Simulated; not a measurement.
# H_i (antibonding, by Br) in Li6MgBr8 (Fm-3m), charge 0, part 2 of 2

One charge state (0) of a hydrogen interstitial in Li6MgBr8 (Fm-3m), run in a cell of 60 host atoms with 1 H put in.

Plane-wave PAW DFT, PBEsol; relaxation and single points of a defect supercell.

So far: Starting point; Relaxation, PBEsol.

**3. Levels and charges at this geometry**

Level of this step: plane-wave PAW DFT, PBEsol; single point of a neutral defect supercell on the structure relaxed with PBEsol.

The relaxed structure is kept and the sampling changed to a 2×2×2 shifted mesh. This run also reports how far each state near the gap is spread, and the spin density at the nuclei.

The sampling is now a 2×2×2 shifted mesh.

File q0_M1.point/input.yaml:

```yaml
crystal:
  checkpoint: "../q0_M1.relax.run"
  host: checkpoint
basis:
  ecutwfc: 420
  xc_grid: 2
hamiltonian:
  xc: pbesol
kpoints:
  mp_grid: { grid: [2, 2, 2], shift: [0.5, 0.5, 0.5] }
magnetization:
  spin_polarized: true
  initial_magnetization: 1
  spin_locking: { lock_magnetization: hard }
scf:
  occupations: { method: fermi_dirac, width: 0.01 }
  max_iter: 80
output:
  forces: true
  eigenvalues: true
  charged_corrections:
    epsilon: 3.52
    static_epsilon: 11.03
    defect_position: [0.5, 0.5, 0.608986]
  eigenstates: { localisation: true }
  populations: true
  efg: {}
checkpoint:
  read: "../q0_M1.relax.run"
  write: "../q0_M1.point.run"
  compress: false
  write_wavefunctions: false
  write_every: 100000
```

Command:

```sh
> dft run input.yaml --threads 4 --pin off --max-ram 7536MiB --backend cpu --events-out ev --progress --plain --runs-dir out
```

Numbers of over 12 decimals in the logs are rounded to 6 here.

The log of the run:

```text
[...]
crystal.checkpoint: the structure is that of <dir>, a `relax` run, at its step 9: its result, under pbesol at a charge of 0 e; 61 atoms read, 0 with a starting moment; crystal.structure_sha256 for this input is
[...]
Crystal: 61 atoms, lattice volume = 1276.281 Å³
Basis set: ecut = 420 eV, 24885 PW (Γ), exchange–correlation on 150×150×150 points (8 copies of the dense FFT grid, shifted against one another)
Bands: 230, of which v1, the nominal top of the filled ones, is band 169 counted from 1 (168 counted from 0)
Symmetry: 1 space group operations
[...]
k-points: 4 of 8 (time reversal used)
[...]
Stability of the state it starts from, as read at its close in the collinear treatment: not read negative (Ritz values of 1 − χ₀K, real part plus size of imaginary part, from 0.79 to 0.92, by its mixing steps under no symmetry); [...]
Starting moments: Σ|m| = 1 μB on 61 of 61 sites; this step starts from the density that it was given
[...]
iter 1 solved again at ethr=6.40e-7 eV; its pass at ethr=3.10e-3 eV (dr2=2.16e-3 eV) is discarded
[...]
SCF iter   5: F=-100193.515095 eV  HF=-100193.515095 eV  |F-HF|=3.16e-9  |Δ(HF+E_count)|=   3.77e-8  Δρ=4.30e-7 (↑4.30e-7 ↓3.12e-7)  dr2=2.93e-9  dr2_m=6.63e-10  M=1.000 μB ∫|m|=1.039 μB  ethr=2.97e-11  ⟨swp⟩=22.5  Hψ=11395  notcnv=0
SCF 1 converged in 5 iterations: F = -100193.515095 eV  dr2 = 2.93e-9
[...]
SCF converged after 5 iterations
Magnetization: 1.0000 μB (169.0000 up, 168.0000 down)
Absolute magnetization: 1.0376 μB (∫|ρ↑−ρ↓|, with the PAW one-centre terms)
[...]
Per-site moments (μB) at R_I (Å): [(2.0542920667402176e-6, 1.118493), (7.531018941131524e-5, 1.117314), (2.058115513981673e-6, 1.118347), [... 58 left out ...]
Free energy (F): -100193.515095 eV
[...]
Internal energy: -100193.515095 eV  (E = F + TS)
E sigma→0 (E₀):  -100193.515095 eV
Fermi energy:    5.040667 (↑ 5.730976, ↓ 4.388619) eV
[...]
--- Forces (eV/Å), atoms counted from 1 ---
  atom   1  Li     0.00014714     0.00013674     0.00007389
  atom   2  Li    -0.00055189    -0.00001682     0.00031319
  [... 4 atoms left out ...]
  atom   7  Li     0.00002160    -0.00027774     0.00062806
  [... 4 atoms left out ...]
  atom  12  Li     0.00020801     0.00006083    -0.00052302
  [... 3 atoms left out ...]
  atom  16  Li     0.00001483     0.00018236    -0.00025593
  [... 22 atoms left out ...]
  atom  39  Br    -0.00331131    -0.00087603    -0.00381995
  [... 4 atoms left out ...]
  atom  44  Br     0.00086644     0.00499603     0.00163624
  [... 1 atom left out ...]
  atom  46  Br    -0.00070371    -0.00398848    -0.00257230
  [... 5 atoms left out ...]
  atom  52  Br    -0.00006869     0.00647941     0.00338957
  [... 7 atoms left out ...]
  atom  60  Br     0.00415296     0.00046847     0.00446490
  atom  61  H     -0.00025267    -0.00023760    -0.00054577
  max |Σ_I F_I| component: 7.12e-5 eV/Å
--- PAW observables at the nuclei: V_zz in 10²¹ V/m², potentials from the cell's mean, atoms counted from 1 ---
  [... 2 lines on atoms farther from the defect left out ...]
  atom   2  Li V_zz =    +0.001230   η = 0.1150   by run symmetry: allowed
            electrostatic potential = -165.891881 V   contact ρ = 92.810897 e/Å³   contact ρ_s (e/Å³): all electrons +0.000235, valence +0.000228
  [... 8 lines on atoms farther from the defect left out ...]
  atom   7  Li V_zz =    +0.001176   η = 0.1616   by run symmetry: allowed
[...]
atom  12  Li V_zz =    +0.001624   η = 0.6001   by run symmetry: allowed
[...]
atom  16  Li V_zz =    +0.001561   η = 0.5571   by run symmetry: allowed
[...]
atom  39  Br V_zz =    +2.241867   η = 0.0124   by run symmetry: allowed
[...]
atom  44  Br V_zz =    +2.247530   η = 0.0096   by run symmetry: allowed
[...]
atom  46  Br V_zz =    +2.242436   η = 0.0053   by run symmetry: allowed
[...]
atom  52  Br V_zz =    +2.253955   η = 0.0087   by run symmetry: allowed
[...]
atom  60  Br V_zz =    +2.247427   η = 0.0140   by run symmetry: allowed
[...]
atom  61  H  V_zz =    +0.000015   η = 0.7143   by run symmetry: allowed
[...]
--- Band table (eV; the first three rows and the last of 8) ---
[...]
[... further k-points left out ...]
--- Löwdin populations: 61 sites ---
  site symbol       q [e]    m [muB]
     0     Li      2.3958    -0.0000
     1     Li      2.3959    -0.0001
  [... 4 atoms left out ...]
     6     Li      2.3960    -0.0001
  [... 4 atoms left out ...]
    11     Li      2.3958    -0.0001
  [... 3 atoms left out ...]
    15     Li      2.3959    -0.0001
  [... 22 atoms left out ...]
    38     Br      7.5437     0.0123
  [... 4 atoms left out ...]
    43     Br      7.5437     0.0123
  [... 1 atom left out ...]
    45     Br      7.5437     0.0123
  [... 5 atoms left out ...]
    51     Br      7.5436     0.0124
  [... 7 atoms left out ...]
    59     Br      7.5437     0.0123
    60      H      1.0617     0.8601
  spilling = 0.007313 (of n_electrons = 337.000000)
```

Elapsed: 3.5 min, on 4 threads of Arm Neoverse V1, shared host; peak memory 5.6 GiB; 13 min of CPU time.

Under PBEsol at a 2×2×2 shifted mesh the largest force component on this structure is 0.01 eV/Å.

States next to the filling edge at the first k-point, on the run's own zero (eigenstates.tsv). The participation number counts the atoms that a state is spread over, of 61; bands count from 0.

| spin | band | energy (eV) | occupation | participation | largest share on | share |
| --- | --- | --- | --- | --- | --- | --- |
| down | 162 | 2.127 | 1.00 | 38.1 | Br36 | 0.03 |
| down | 163 | 2.272 | 1.00 | 33.1 | Br36 | 0.05 |
| down | 164 | 2.272 | 1.00 | 33.1 | Br36 | 0.05 |
| down | 165 | 2.274 | 1.00 | 31.8 | Br30 | 0.04 |
| down | 166 | 2.355 | 1.00 | 38.0 | Br43 | 0.03 |
| down | 167 | 2.355 | 1.00 | 38.0 | Br37 | 0.03 |
| down | 168 | 6.415 | 0.00 | 2.6 | H61 | 0.61 |
| down | 169 | 7.897 | 0.00 | 43.4 | Mg25 | 0.08 |
| down | 170 | 8.154 | 0.00 | 58.7 | Li9 | 0.02 |
| down | 171 | 8.344 | 0.00 | 27.8 | Mg25 | 0.15 |
| down | 172 | 8.590 | 0.00 | 11.7 | Mg27 | 0.21 |
| up | 163 | 2.269 | 1.00 | 33.0 | Br36 | 0.05 |
| up | 164 | 2.269 | 1.00 | 33.0 | Br36 | 0.05 |
| up | 165 | 2.272 | 1.00 | 31.8 | Br30 | 0.04 |
| up | 166 | 2.351 | 1.00 | 38.0 | Br43 | 0.03 |
| up | 167 | 2.352 | 1.00 | 38.0 | Br37 | 0.03 |
| up | 168 | 3.666 | 1.00 | 2.8 | H61 | 0.58 |
| up | 169 | 7.797 | 0.00 | 39.9 | Mg25 | 0.08 |
| up | 170 | 8.147 | 0.00 | 58.7 | Li11 | 0.02 |
| up | 171 | 8.316 | 0.00 | 41.8 | Mg25 | 0.09 |
| up | 172 | 8.562 | 0.00 | 11.7 | Mg27 | 0.22 |
| up | 173 | 8.562 | 0.00 | 11.7 | Mg26 | 0.24 |

Under PBEsol at the first k-point of a 2×2×2 shifted mesh, the highest filled state is spin up, spread over 3 of 61 atoms, and the lowest empty one, 2.75 eV above it, is spin down, spread over 3 of 61 atoms.

Löwdin populations of the atoms near the centre, and their excess over far atoms of the same element, which can also hold differences between inequivalent host sites (the log counts sites from 0):

| atom | distance from the centre (Å) | electrons | excess |
| --- | --- | --- | --- |
| H61 | 1.16 | 1.062 | - |
| Br52 | 1.61 | 7.544 | -0.013 |
| Br44 | 3.01 | 7.544 | -0.013 |
| Br39 | 3.01 | 7.544 | -0.013 |
| Br60 | 3.01 | 7.544 | -0.013 |
| Br46 | 3.01 | 7.544 | -0.013 |
| Li16 | 3.12 | 2.396 | 0.000 |
| Li7 | 3.13 | 2.396 | 0.000 |

The largest moments in the atoms' spheres: H61 0.75, Br52 0.02, Br60 0.02, Br44 0.02, Br46 0.02, Br56 0.02 μB.

Isotropic hyperfine couplings from the contact spin densities (Fermi contact term with core polarisation, no dipolar part), the largest:

| atom | isotope | distance from the centre (Å) | contact spin density (e/Å³) | A (MHz) |
| --- | --- | --- | --- | --- |
| H61 | 1H | 1.16 | 1.96 | 1297.8 |
| Br52 | 79Br | 1.61 | 0.678 | 113.0 |
| Br44 | 79Br | 3.01 | 0.677 | 112.7 |
| Br60 | 79Br | 3.01 | 0.677 | 112.7 |
| Br46 | 79Br | 3.01 | 0.674 | 112.2 |
| Br39 | 79Br | 3.01 | 0.674 | 112.2 |
| Br56 | 79Br | 3.94 | 0.674 | 112.2 |
| Mg28 | 25Mg | 4.26 | 0.121 | -4.9 |
| Mg26 | 25Mg | 5.54 | 0.121 | -4.9 |
| Mg27 | 25Mg | 5.54 | 0.121 | -4.9 |

From the caveats of place-levels on the PBEsol run of this state at a 2×2×2 shifted mesh, each cut to its opening words:

- charge 0 (1 μB): flagged: stability check not made

**4. Outcome**

```yaml
charge: 0
total_moment: 1.00 μB, locked in the input
energy_gained_in_the_first_finished_relaxation_of_this_state_as_set_up: 0.88 eV, from the start as set up
largest_displacement_from_the_places_given_at_the_start: 1.16 Å
neighbours_of_h61: Br 2.78, Br 2.78, Br 2.78, Br 2.78, Br 2.78, Br 2.78 Å
highest_filled_state_at_the_first_k_point: spin up, spread over 3 of 61 atoms
lowest_empty_state_at_the_first_k_point: 2.75 eV above it, spin down, spread over 3 of 61 atoms
largest_moment_in_an_atom_s_sphere: 0.75 μB on H61
largest_contact_hyperfine_coupling: 1298 MHz (1H, H61)
```

**Reading.** At charge 0 the cell relaxes by 0.88 eV from its start (a figure that depends in part on that start) in its first finished relaxation; after the last one (PBEsol) atoms stand up to 1.16 Å from the places given at the start; at the first k-point the highest filled state is spread over 3 of 61 atoms and the lowest empty one lies 2.75 eV above it. place-levels (PBEsol) holds charge 0 at 1 μB, and puts (+1/0) at 2.88 eV and (0/−1) at 4.05 eV above the valence top, with a gap of 4.68 eV. The energy fell by 0.877 eV from the randomly displaced start; against the sites as typed, H61 ends farthest off, by 1.16 Å, once the mean shift is taken out. H61 ends 1.16 Å from where it was put, so the defect's name tells the start alone. What this leaves open: PBEsol makes the gap too small and tends to spread out bound carriers.

[Logs are printed without paths, hosts, clocks, repeated set-up lines and the standing remarks that a program may print on its own settings, such as how far it seeks lower states.]

[Hosts, paths, dates, database ids (printed as entryN), source tags and the programs' standing remarks are cut or masked in the printed files.]

[A defect's name tells the site on which it was built; relaxed atoms can leave that site.]

[For some hosts the program warned that the k-mesh of the response run may be too coarse for force constants and the static dielectric constant; such warnings are not shown here.]
